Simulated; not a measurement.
# C_N in AlN (P6_3mc), charge 0

Aim: the structure, spin and electronic states of C_N in AlN (P6_3mc) with charge 0. The model is a cell of 432 host atoms with 1 N taken out and 1 C put in.

Method: plane-wave PAW DFT, PBEsol; relaxation and single points of a defect supercell.

Most raw output is cut from this account.

## (1) Set-up

The cell holds 432 atoms: 216 Al, 215 N and 1 C. Cell: a = 22.029 Å, b = 22.029 Å, c = 17.629 Å, α = 125.1°, β = 125.1°, γ = 94.5°. It derives from AlN (space group P6_3mc). Nearest the centre at fractional (0.508, 0.452, 0.500): C223 at 0.00 Å, Al209 at 1.89 Å, Al228 at 1.89 Å, Al210 at 1.89 Å, Al213 at 1.90 Å, N235 at 3.07 Å, N170 at 3.07 Å, N378 at 3.07 Å.

The host's dielectric constants go in as inputs: (4.50, 4.50, 4.73) for the electrons alone, (8.20, 8.20, 9.74) with the ions, computed on the host (DFPT, PBEsol).

The cell's shortest repeat is 17.6 Å.

Spin is on, and the cell's moment is fixed at 1 μB.

## (2) Relaxation, PBEsol

Each atom starts 0.04 Å or so off its site in a random direction: a symmetric start keeps its symmetry, and would miss off-centre moves and Jahn–Teller distortions. Forces are taken at the zone centre alone. The electron count is odd, so at least one spin is unpaired; this run locks the moment at 1 μB.

Input file q0_M1.relax/input.yaml:

```yaml
crystal:
  lattice:
    - [-4.67041106, 2.69646303, 4.9836768]
    - [4.67041106, -2.69646303, 4.9836768]
    - [1.55680365, 2.69646308, -4.9836768]
  atoms:
    - { symbol: Al, position: [0.416184, 0.08285, 0.0] }
    - { symbol: Al, position: [0.416184, 0.58285, 0.5] }
    - { symbol: Al, position: [0.916184, 0.08285, 0.5] }
    - { symbol: Al, position: [0.916184, 0.58285, 0.0] }
    - { symbol: Al, position: [0.33285, 0.166184, 0.5] }
    - { symbol: Al, position: [0.33285, 0.666184, 0.0] }
    - { symbol: Al, position: [0.83285, 0.166184, 0.0] }
    - { symbol: Al, position: [0.83285, 0.666184, 0.5] }
    - { symbol: "N", position: [0.10715, 0.273816, 0.5] }
    - { symbol: "N", position: [0.10715, 0.773816, 0.0] }
    - { symbol: "N", position: [0.60715, 0.273816, 0.0] }
    - { symbol: "N", position: [0.60715, 0.773816, 0.5] }
    - { symbol: "N", position: [0.023816, 0.35715, 0.0] }
    - { symbol: "N", position: [0.023816, 0.85715, 0.5] }
    - { symbol: "N", position: [0.523816, 0.35715, 0.5] }
    - { symbol: "N", position: [0.523816, 0.85715, 0.0] }
  supercell: [3, 3, 3]
  defects: [{ substitution: { at: 222, symbol: C } }]
basis:
  ecutwfc: 420
  xc_grid: 2
hamiltonian:
  xc: pbesol
  pseudopotentials: { kind: paw, paw: { folder: soft_1 }, xc_functional: pbe }
kpoints:
  mp_grid: { grid: [1, 1, 1] }
magnetization:
  spin_polarized: true
  initial_magnetization: 1
  spin_locking: { lock_magnetization: hard }
scf:
  occupations: { method: fixed }
  max_iter: 60
output:
  forces: true
  charged_corrections:
    epsilon: [4.5, 4.5, 4.73]
    static_epsilon: [8.2, 8.2, 9.74]
    defect_position: [0.507939, 0.452383, 0.5]
relax:
  f_tol: 0.02
  max_steps: 60
  random_displacement: { amplitude: 0.04, seed: 8313 }
checkpoint:
  write: "../q0_M1.relax.run"
  compress: false
  write_wavefunctions: true
  write_every: 100000
```

Command:

```console
$ dft run input.yaml --threads 32 --pin off --max-ram 84787MiB --backend cuda --events-out ev --progress --plain --runs-dir out --max-vram 78GiB
```

The job ended after 66 s (1 × NVIDIA GB200 with 32 threads of Arm Neoverse V2, shared host; peak memory 7.2 GiB; 4.5 min of CPU time).

The steps of the relaxation:

| step | energy less that of the first step (eV) | largest force component (eV/Å) |
| --- | --- | --- |
| 1 | 0.0000 | 1.7242 |
| 2 | -5.1739 | 1.0012 |
| 3 | -6.8108 | 1.7162 |
| 4 | -7.3986 | 1.1645 |
| 5 | -7.3202 | 1.4103 |
| 6 | -7.4201 | 0.5253 |
| 7 | -7.4451 | 0.3290 |
| 8 | -7.4566 | 0.0722 |
| 9 | -7.4572 | 0.0275 |
| 10 | -7.4577 | 0.0230 |
| 11 | -7.4581 | 0.0312 |
| 12 | -7.4583 | 0.0205 |
| 13 | -7.4584 | 0.0114 |

Relaxation step 5 was tried and not accepted.

The atoms that moved most (Å, from the sites as typed, ahead of the random displacement):

| atom | dx | dy | dz | length |
| --- | --- | --- | --- | --- |
| C223 | 0.003 | -0.002 | 0.089 | 0.089 |
| Al228 | 0.002 | 0.072 | -0.013 | 0.073 |
| Al209 | -0.062 | -0.038 | -0.011 | 0.073 |
| Al210 | 0.063 | -0.036 | -0.003 | 0.072 |
| N158 | -0.026 | -0.039 | -0.001 | 0.047 |
| N382 | 0.021 | 0.042 | -0.002 | 0.047 |
| N221 | 0.026 | -0.038 | 0.001 | 0.046 |
| N240 | 0.046 | -0.004 | 0.001 | 0.046 |

The largest force component ends at 0.0114 eV/Å, within the tolerance of 0.02 eV/Å. The energy fell by 7.46 eV, counted from the randomly displaced start.

Neighbours of C223 at the end:

| atom | distance (Å) |
| --- | --- |
| Al210 | 1.932 |
| Al209 | 1.934 |
| Al228 | 1.934 |
| Al213 | 2.028 |
| Al216 | 2.952 |
| N378 | 3.016 |
| N219 | 3.017 |
| N220 | 3.022 |

## (3) Single point

Input file q0_M1.gamma/input.yaml:

```yaml
crystal:
  checkpoint: "../q0_M1.relax.run"
  host: checkpoint
basis:
  ecutwfc: 420
  xc_grid: 2
hamiltonian:
  xc: pbesol
  pseudopotentials: { kind: paw, paw: { folder: soft_1 }, xc_functional: pbe }
kpoints:
  mp_grid: { grid: [1, 1, 1] }
magnetization:
  spin_polarized: true
  initial_magnetization: 1
  spin_locking: { lock_magnetization: hard }
scf:
  occupations: { method: fixed }
  max_iter: 60
output:
  forces: true
  charged_corrections:
    epsilon: [4.5, 4.5, 4.73]
    static_epsilon: [8.2, 8.2, 9.74]
    defect_position: [0.507939, 0.452383, 0.5]
  eigenvalues: true
checkpoint:
  read: "../q0_M1.relax.run"
  write: "../q0_M1.gamma.run"
  compress: false
  write_wavefunctions: false
  write_every: 100000
```

Wall time 5.8 s (1 × NVIDIA GB200 with 32 threads); peak memory 4.1 GiB.

The largest moments in the atoms' spheres: C223 0.32, N378 0.05, N219 0.04, N220 0.04, N217 0.04, N170 0.03 μB.

## (4) Single point

The energy is taken again at one point at (¼, ¼, ¼), on the same structure. This run also reports how far each state near the gap is spread, and the spin density at the nuclei.

The sampling is now one point at (¼, ¼, ¼).

q0_M1.quarter/input.yaml, as its differences from q0_M1.gamma/input.yaml of step 3:

```diff
@@ -10,3 +10,3 @@
 kpoints:
-  mp_grid: { grid: [1, 1, 1] }
+  mp_grid: { grid: [1, 1, 1], shift: [0.25, 0.25, 0.25] }
 magnetization:
@@ -25,5 +25,7 @@
   eigenvalues: true
+  eigenstates: { localisation: true }
+  efg: {}
 checkpoint:
   read: "../q0_M1.relax.run"
-  write: "../q0_M1.gamma.run"
+  write: "../q0_M1.quarter.run"
   compress: false
```

The job ended after 32 s (1 × NVIDIA GB200 with 32 threads; peak memory 6.4 GiB; 10 min of CPU time).

Under PBEsol at one point at (¼, ¼, ¼) the largest force component on this structure is 0.01 eV/Å.

From eigenstates.tsv, first k-point; energies on the run's zero. The participation number counts the atoms that a state is spread over, of 432; bands count from 0.

| spin | band | energy (eV) | occupation | participation | largest share on | share |
| --- | --- | --- | --- | --- | --- | --- |
| down | 857 | 6.831 | 1.00 | 179.7 | N318 | 0.01 |
| down | 858 | 6.857 | 1.00 | 205.3 | N16 | 0.01 |
| down | 859 | 6.897 | 1.00 | 193.0 | N126 | 0.01 |
| down | 860 | 6.906 | 1.00 | 215.9 | N313 | 0.01 |
| down | 861 | 7.314 | 1.00 | 5.2 | C223 | 0.42 |
| down | 862 | 7.333 | 1.00 | 5.4 | C223 | 0.41 |
| down | 863 | 7.750 | 0.00 | 4.8 | C223 | 0.43 |
| down | 864 | 11.668 | 0.00 | 317.6 | N64 | 0.00 |
| down | 865 | 11.680 | 0.00 | 316.4 | N174 | 0.01 |
| down | 866 | 12.114 | 0.00 | 302.0 | Al17 | 0.01 |
| down | 867 | 12.117 | 0.00 | 316.8 | Al56 | 0.01 |
| up | 858 | 6.856 | 1.00 | 205.4 | N16 | 0.01 |
| up | 859 | 6.885 | 1.00 | 174.3 | N126 | 0.02 |
| up | 860 | 6.903 | 1.00 | 216.8 | C223 | 0.01 |
| up | 861 | 7.054 | 1.00 | 12.7 | C223 | 0.25 |
| up | 862 | 7.147 | 1.00 | 6.0 | C223 | 0.38 |
| up | 863 | 7.169 | 1.00 | 6.3 | C223 | 0.37 |
| up | 864 | 11.668 | 0.00 | 317.8 | N64 | 0.00 |
| up | 865 | 11.677 | 0.00 | 316.4 | N174 | 0.01 |
| up | 866 | 12.113 | 0.00 | 294.4 | Al17 | 0.01 |
| up | 867 | 12.117 | 0.00 | 315.0 | Al56 | 0.01 |
| up | 868 | 12.125 | 0.00 | 320.0 | Al248 | 0.01 |

Under PBEsol at one point at (¼, ¼, ¼), the highest filled state is spin down, spread over 5 of 432 atoms, and the lowest empty one, 0.42 eV above it, is spin down, spread over 5 of 432 atoms.

The largest moments in the atoms' spheres: C223 0.32, N378 0.04, N219 0.04, N220 0.04, N217 0.04, N170 0.03 μB.

Isotropic hyperfine couplings from the contact spin densities (Fermi contact term with core polarisation, no dipolar part), the largest:

| atom | isotope | distance from the centre (Å) | contact spin density (e/Å³) | A (MHz) |
| --- | --- | --- | --- | --- |
| Al213 | 27Al | 1.94 | 0.334 | 57.7 |
| Al210 | 27Al | 1.96 | -0.121 | -21.0 |
| C223 | 13C | 0.09 | 0.116 | 19.4 |
| Al209 | 27Al | 1.96 | -0.111 | -19.2 |
| Al228 | 27Al | 1.96 | -0.109 | -18.8 |
| Al216 | 27Al | 3.04 | 0.0487 | 8.4 |
| Al67 | 27Al | 4.75 | 0.0189 | 3.3 |
| N378 | 14N | 3.09 | 0.0659 | 3.2 |
| N219 | 14N | 3.09 | 0.0640 | 3.1 |
| Al20 | 27Al | 4.76 | 0.0168 | 2.9 |

## (5) Summary of results

- charge: 0
- total moment: 1.00 μB, locked in the input
- energy gained in the first finished relaxation of this state as set up: 7.46 eV, from the randomly displaced start
- largest displacement from the ideal sites: 0.09 Å
- neighbours of C223: Al 1.93, Al 1.93, Al 1.93, Al 2.03, Al 2.95, N 3.02, N 3.02, N 3.02 Å
- move of C223 off its site: 0.09 Å
- largest moment in an atom's sphere: 0.32 μB on C223, 0.1 Å from the centre
- highest filled state at the first k-point: spin down, spread over 5 of 432 atoms
- lowest empty state at the first k-point: 0.42 eV above it, spin down, spread over 5 of 432 atoms
- largest moment in an atom's sphere: 0.32 μB on C223, 0.1 Å from the centre
- largest contact hyperfine coupling: 58 MHz (27Al, Al213)

In words: At charge 0 the cell relaxes by 7.46 eV from its start (a figure that depends in part on that start) in its first finished relaxation; after the last one (PBEsol) atoms stand up to 0.09 Å from the ideal sites; at the first k-point the highest filled state is spread over 5 of 432 atoms and the lowest empty one lies 0.42 eV above it. place-levels (PBEsol) holds charge 0 at 1 μB, and puts (0/−1) at 0.90 eV above the valence top, with a gap of 4.10 eV. The energy fell by 7.458 eV from the randomly displaced start; against the sites as typed, C223 ends farthest off, by 0.09 Å. What this leaves open: one k-point off the zone centre stands for the whole zone; PBEsol makes the gap too small and tends to spread out bound carriers.

[Logs are printed without paths, hosts, clocks, repeated set-up lines and the standing remarks that a program may print on its own settings, such as how far it seeks lower states.]

[Hosts, paths, dates, database ids (printed as entryN), source tags and the programs' standing remarks are cut or masked in the printed files.]

[A defect's name tells the site on which it was built; relaxed atoms can leave that site.]

[For some hosts the program warned that the k-mesh of the response run may be too coarse for force constants and the static dielectric constant; such warnings are not shown here.]
